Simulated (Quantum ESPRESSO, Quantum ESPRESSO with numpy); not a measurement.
# BP: gap against V/V0, fitted and tested on a withheld row

System: BP, 1 B and 1 P in the cell, space group F-43m. Cell as run: a = 3.197, b = 3.197, c = 3.197 Å, angles 60.0, 60.0, 60.0°, 2 atoms. From the study “BP: band edges against volume”.

Method: DFT PBEsol, scalar-relativistic, plane waves, GBRV ultrasoft pseudopotentials (Quantum ESPRESSO 7.5). Settings shared by all rows: cutoff 40 Ry, 8×8×8 k-mesh. A parabola through the 5 volumes nearest rest with the conduction minimum at Γ–X gives dE_g/dlnV = 1.39 eV at V/V0 = 1, and the pressures give a bulk modulus of 170 GPa there, so the gap moves by -8 meV/GPa. Semilocal functionals usually give gaps that are too small, and light masses that are too light along with them. Without spin–orbit coupling the valence top is threefold; the coupling would split off one band and change the heavy-hole masses.

Symmetry fixes shape and sites; hole masses are thermal values and scatter by a few per cent.

Computed values, one withheld:

| V/V0 | gap (eV) |
| --- | --- |
| 0.88 | 0.9204 |
| 0.91 | 0.9753 |
| 0.94 | 1.0255 |
| 0.96 | 1.0567 |
| 0.98 | 1.0864 |
| 1 | ? |
| 1.02 | 1.1420 |
| 1.04 | 1.1681 |
| 1.06 | 1.1931 |

What gap should the row at V/V0 = 1 hold? Fit a suitable law to the other rows.

**Law.** While the same band edges bound the gap, it moves smoothly with the deformation; a parabola in u = ln(V/0.98) holds the slope and its change. In symbols, E_g = c0 + c1 u + c2 u², with gap in eV.

**Fit.** Least squares on 8 rows gives c0 = 1.08666, c1 = 1.43231 and c2 = -1.01708.

```
V/V0          u  computed      fit  computed − fit
0.88   -0.10763    0.9204  0.92072        -0.00032
0.91  -0.074108    0.9753  0.97493         0.00037
0.94  -0.041673    1.0255  1.02521         0.00029
0.96  -0.020619    1.0567  1.05669         0.00001
0.98          0    1.0864  1.08666        -0.00026
1.02   0.040005    1.1420  1.14233        -0.00033
1.04   0.059423    1.1681  1.16818        -0.00008
1.06   0.078472    1.1931  1.19279         0.00031
```

The slope at u = 0 is 1.43 eV per unit of ln V, the volume deformation potential of the gap.

**Prediction.** At V/V0 = 1, u = 0.020203, so the law predicts 1.11518 eV. The computed value is 1.1148 eV, 0.00038 below the prediction (under 0.1 % of it). The row lies between fitted rows, so this is an interpolation. The miss is 1.4 times the rms residual of the fit, 0.00027.

Measured cost of this study's runs, whether or not they are used above (Quantum ESPRESSO's pw.x, PBEsol, BP, 2 atoms, cutoff 40 Ry), all on 4 MPI ranks of Arm Neoverse V2, shared host:

| run | k-mesh | dense mesh | runs | wall time |
| --- | --- | --- | --- | --- |
| SCF | 6×6×6 | – | 1 | 1.3 s |
| cell relaxation | 8×8×8 | – | 1 | 4.4 s |
| SCF | 8×8×8 | – | 10 | 1.6 to 1.7 s each |
| states at fixed density | 16×16×16 | 16×16×16 | 9 | 6.2 to 6.5 s each |
| bands at fixed density | – | – | 35 | 1.6 to 4.9 s each |

Each time is that of one step. Some steps read the files of earlier runs, which need not all be listed here.

[Launcher and loader lines and one remark on files are left out of these logs.]

[Logs are printed without paths, hosts, clocks, repeated set-up lines and the standing remarks that a program may print on its own settings, such as how far it seeks lower states.]

[Hosts, paths, dates, database ids (printed as entryN), source tags and the programs' standing remarks are cut or masked in the printed files.]
